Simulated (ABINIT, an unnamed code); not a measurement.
# How the form of the self-energy moves the gap of HgS (P3_221), part 2 of 2

Aim: compare treatments of exchange, screening and correlation for the gap of HgS (P3_221).

ABINIT 10.8.3; PBE and many-body steps on it, plane waves. Known limits of the many-body steps: not at the basis limit; no spin-orbit coupling; coarse k mesh.

So far. Step 5 (G0W0, Hybertsen-Louie plasmon pole): Against G0W0 in ABINIT (3×3×2 mesh, 240 bands, screening to 141.5 eV, Godby-Needs plasmon pole), the gap moves by +0.148 eV. Step 6 (G0W0, von der Linden-Horsch plasmon pole): Against G0W0 in ABINIT (3×3×2 mesh, 240 bands, screening to 141.5 eV, Godby-Needs plasmon pole), the gap moves by +0.164 eV.

## Step 7: One-shot COHSEX

This step: one-shot COHSEX on PBE, plane waves, norm-conserving pseudopotentials.

Input file run.abi:

```
acell 3*1.0 Angstrom
rprim 
  4.430708136521 0.000000000020 0.000000000000
  -2.215354068278 3.837105802972 0.000000000000
  0.000000000000 0.000000000000 9.745591000000
ntypat 2
znucl 80 16
natom 6
typat 1 1 1 2 2 2
xred 
  0.241550000000 -0.000000000000 0.666666666667
  0.758450000000 0.758450000000 -0.000000000000
  0.000000000000 0.241550000000 0.333333333333
  0.543488000000 -0.000000000000 0.166666666667
  0.456512000000 0.456512000000 0.500000000000
  0.000000000000 0.543488000000 0.833333333333
pp_dirpath "pseudos"
pseudos "Hg.upf, S.upf"
ecut 29
ngkpt 3 3 2
nshiftk 1
shiftk 0 0 0
kptopt 1
chksymbreak 0
istwfk *1
occopt 1
irdwfk 1
optdriver 4
nband 240
gwcalctyp 7
ecutsigx 29
symsigma 1
nkptgw 2
kptgw 
  0.0000000000 0.0000000000 0.5000000000
  0.0000000000 0.0000000000 0.0000000000
bdgw 
  38 41
  38 42
ecuteps 5.2
irdscr 1
indata_prefix "in"
outdata_prefix "out"
tmpdata_prefix "tmp"
```

Started as:

```bash
OMP_NUM_THREADS=1 mpirun -n 16 abinit run.abi > log
```

Numbers of over 12 decimals in the logs are rounded to 6 here.

The log of the run:

```text
.Version 10.8.3 of ABINIT. v10.8.2 released Aug 2026.

 Symmetries : space group P3_2 2 1 (#154); Bravais hP (primitive hexag.)
[... echo of the input left out ...]
== DATASET  1 ==================================================================
-   mpi_nproc: 16, omp_nthreads: 1 (-1 if OMP is not activated)

--- !DatasetInfo
iteration_state: {dtset: 1, }
dimensions: {natom: 6, nkpt: 6, mband: 240, nsppol: 1, nspinor: 1, nspden: 1, mpw: 8400, }
cutoff_energies: {ecut:  29.0, pawecutdg:  -1.0, }
[...]
Band     E0 <VxcDFT>   SigX SigC(E0)      Z dSigC/dE  Sig(E)    E-E0       E
[...]
41   7.061 -11.670  -7.643  -4.989   1.000   0.000 -12.632  -0.961   6.099
       42   7.061 -11.670  -7.643  -4.989   1.000   0.000 -12.632  -0.961   6.099

== END DATASET(S) ==============================================================
================================================================================

 -outvars: echo values of variables after computation  --------
           etotal      0.0000000000E+00
            nband         240
             nkpt           6
          spgroup         154
 [... the other variables as echoed above ...]

 Calculation completed.
```

The job ended (16 MPI ranks of AMD EPYC 7R43, shared host).

This step gave:

```
quasiparticle gap on the points computed              : 3.289 eV
starting gap on the mesh                              : 1.689 eV
k of the valence top                                  : 0, 0, 0.5
k of the conduction bottom                            : 0, 0, 0
least direct quasiparticle gap on the computed points : 3.301 eV
```

Against G0W0 in ABINIT (3×3×2 mesh, 240 bands, screening to 141.5 eV, Godby-Needs plasmon pole), the gap moves by +0.526 eV.

## Step 8: One-shot Hartree-Fock

This step: one-shot Hartree-Fock on PBE, plane waves, norm-conserving pseudopotentials.

Edit run.abi of step 7 so:

```diff
@@ -28,4 +28,4 @@
 optdriver 4
-nband 240
-gwcalctyp 7
+nband 43
+gwcalctyp 5
 ecutsigx 29
@@ -39,4 +39,4 @@
   38 42
-ecuteps 5.2
-irdscr 1
+ixc_sigma 40
+fftgw 31
 indata_prefix "in"
```

The log of the run:

```text
.Version 10.8.3 of ABINIT. v10.8.2 released Aug 2026.

 Symmetries : space group P3_2 2 1 (#154); Bravais hP (primitive hexag.)
[... echo of the input left out ...]
== DATASET  1 ==================================================================
-   mpi_nproc: 16, omp_nthreads: 1 (-1 if OMP is not activated)

--- !DatasetInfo
iteration_state: {dtset: 1, }
dimensions: {natom: 6, nkpt: 6, mband: 43, nsppol: 1, nspinor: 1, nspden: 1, mpw: 8400, }
cutoff_energies: {ecut:  29.0, pawecutdg:  -1.0, }
[...]
Band     E0 <VxcDFT>   SigX SigC(E0)      Z dSigC/dE  Sig(E)    E-E0       E
[...]
41   7.061 -11.670  -7.643   0.000   1.000   0.000  -7.643   4.027  11.088
       42   7.061 -11.670  -7.643   0.000   1.000   0.000  -7.643   4.027  11.088

== END DATASET(S) ==============================================================
================================================================================

 -outvars: echo values of variables after computation  --------
           etotal      0.0000000000E+00
            nband          43
             nkpt           6
          spgroup         154
 [... the other variables as echoed above ...]

 Calculation completed.
```

Hardware: 16 MPI ranks.

This step gave:

| Property | Result |
| --- | --- |
| quasiparticle gap on the points computed | 7.812 eV |
| starting gap on the mesh | 1.689 eV |
| k of the valence top | 0, 0, 0.5 |
| k of the conduction bottom | 0, 0, 0 |
| least direct quasiparticle gap on the computed points | 7.813 eV |

Against G0W0 in ABINIT (3×3×2 mesh, 240 bands, screening to 141.5 eV, Godby-Needs plasmon pole), the gap moves by +5.049 eV.

## Step 9: The runs together

| run | mesh | bands | screening cutoff (eV) | DFT gap (eV) | gap on the mesh (eV) | direct (eV) | ε∞ used |
| --- | --- | --- | --- | --- | --- | --- | --- |
| G0W0, Godby-Needs plasmon pole | 3×3×2 | 240 | 141.5 | 1.689 | 2.763 | 2.772 | 6.31 |
| G0W0, Hybertsen-Louie plasmon pole | 3×3×2 | 240 | 141.5 | 1.689 | 2.911 | 2.922 | 6.31 |
| G0W0, von der Linden-Horsch plasmon pole | 3×3×2 | 240 | 141.5 | 1.689 | 2.927 | 2.939 | 6.31 |
| one-shot COHSEX | 3×3×2 | 240 | 141.5 | 1.689 | 3.289 | 3.301 | 6.31 |
| one-shot Hartree-Fock | 3×3×2 | - | - | 1.689 | 7.812 | 7.813 | - |

## Step 10: What came out

| Quantity | Value |
| --- | --- |
| G0W0, Godby-Needs plasmon pole | 2.763 eV |
| G0W0, Hybertsen-Louie plasmon pole | 2.911 eV |
| G0W0, von der Linden-Horsch plasmon pole | 2.927 eV |
| one-shot COHSEX | 3.289 eV |
| one-shot Hartree-Fock | 7.812 eV |
| known limits | not at the basis limit; no spin-orbit coupling; coarse k mesh |

What this shows: G0W0, Hybertsen-Louie plasmon pole: +0.148 eV against G0W0, Godby-Needs plasmon pole. G0W0, von der Linden-Horsch plasmon pole: +0.164 eV against G0W0, Godby-Needs plasmon pole. One-shot COHSEX: +0.526 eV against G0W0, Godby-Needs plasmon pole. One-shot Hartree-Fock: +5.049 eV against G0W0, Godby-Needs plasmon pole. Bare exchange alone opens the gap to 7.81 eV; against G0W0, correlation takes back 5.05 eV. Static COHSEX lies above G0W0: it lacks the factor Z and overstates the Coulomb hole of the filled states. Bands and cutoff are finite, so the gap is not at the basis limit. The miss can reach some tenths of an eV and take either sign; the mesh is an error of its own. In the G0W0 runs levels were corrected at 2 k points alone, so a gap called «on the mesh» is the least over those, and an edge elsewhere would be missed. The 3×3×2 mesh is coarse for this cell, which bears on the long-range parts of exchange and screening. The many-body steps are scalar-relativistic: spin-orbit coupling is not in them.

[Paths, hosts, dates, memory and timing lines, banners, echoed tables and standing remarks are left out of the program output.]

[Logs are printed without paths, hosts, clocks, repeated set-up lines and the standing remarks that a program may print on its own settings, such as how far it seeks lower states.]

[Runs of the session that timed out or met a known fault of the program may be left out.]

[Hosts, paths, dates, database ids (printed as entryN), source tags and the programs' standing remarks are cut or masked in the printed files.]

[G0W0 gaps are taken among the corrected bands and points alone; a level outside them can change the order at an edge.]

[Where the unnamed code stands beside ABINIT at settings called matched, ABINIT's density can come from a denser mesh and the files from another edition; pairs whose starting gaps differed by over 0.03 eV were left out, so agreement reads better than it is.]
